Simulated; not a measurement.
Entries from a set of simulations; values are calculated unless marked as measured.

### Bands by layer and vacuum level of monolayer T-MgI2

The cell holds 3 atoms: 2 I and 1 Mg. Cell: a = 4.140 Å, b = 4.140 Å, c = 18.440 Å, α = 90.0°, β = 90.0°, γ = 120.0°. It derives from MgI2. How the cell was made: sheets cut from a layered crystal; 1 sheet; biaxial strain (%): 0.; then relaxed. Regions: L1, 1 atom (1 I); L2, 1 atom (1 Mg); L3, 1 atom (1 I). Vacuum lies along c.

```xyz
3
Lattice="4.1400 0.0000 0.0000 -2.0700 3.5853 0.0000 0.0000 0.0000 18.4400" Properties=species:S:1:pos:R:3
I     0.0000    2.3902   10.8783
Mg    0.0000    0.0000    9.2200
I     2.0700    1.1951    7.5617
```

```yaml
method: DFT, PBEsol, plane-wave PAW, scalar-relativistic; PAW set soft_1
program: unnamed code
settings_of_one_run: cutoff 420 eV, 6×6×1 k-mesh, Fermi-Dirac occupations, smearing width 0.02 eV, photon energies (21.2, 100, 1486.7, 5950) eV, gaussian fwhm 0.15 eV, lorentzian fwhm at zero 0.05 eV, lorentzian slope 0.05 eV per eV, sample temperature 77 K, light linear, emission gaussian fwhm 0.8 eV, emission angle 30 deg from the normal, DOS method Gaussian, spectral half width 0.08 eV, supercell matrix ([1, 0, 0], [0, 1, 0], [0, 0, 1]), primitive lattice ([4.14, 0.0, 0.0], [-2.07, 3.585345, 0.0], [0.0, 0.0, 18.44]) Å, paw, PAW set soft 1
cost: 2 runs, 13 s in all on 4 threads of Arm Neoverse N1, shared host (the runs of this entry)
notes: Spin–orbit coupling is left out, which matters for the heavy atoms here. The affinity uses the Kohn–Sham gap, which is too small, so the true affinity is lower and the true ionisation potential usually higher.
ionisation_potential: 6.42 eV
electron_affinity_kohn_sham: 2.78 eV
```

The valence top of monolayer T-MgI2 lies 6.42 eV below the vacuum and the lowest empty level 2.78 eV. The gap on the path is indirect, from Γ to M.

[Logs are printed without paths, hosts, clocks, repeated set-up lines and the standing remarks that a program may print on its own settings, such as how far it seeks lower states.]

[Hosts, paths, dates, database ids (printed as entryN), source tags and the programs' standing remarks are cut or masked in the printed files.]

[Maps of the electrostatic potential energy from the program leave out the sawtooth potential of an applied field or a dipole correction, so their vacuum need not be flat; work functions include it.]
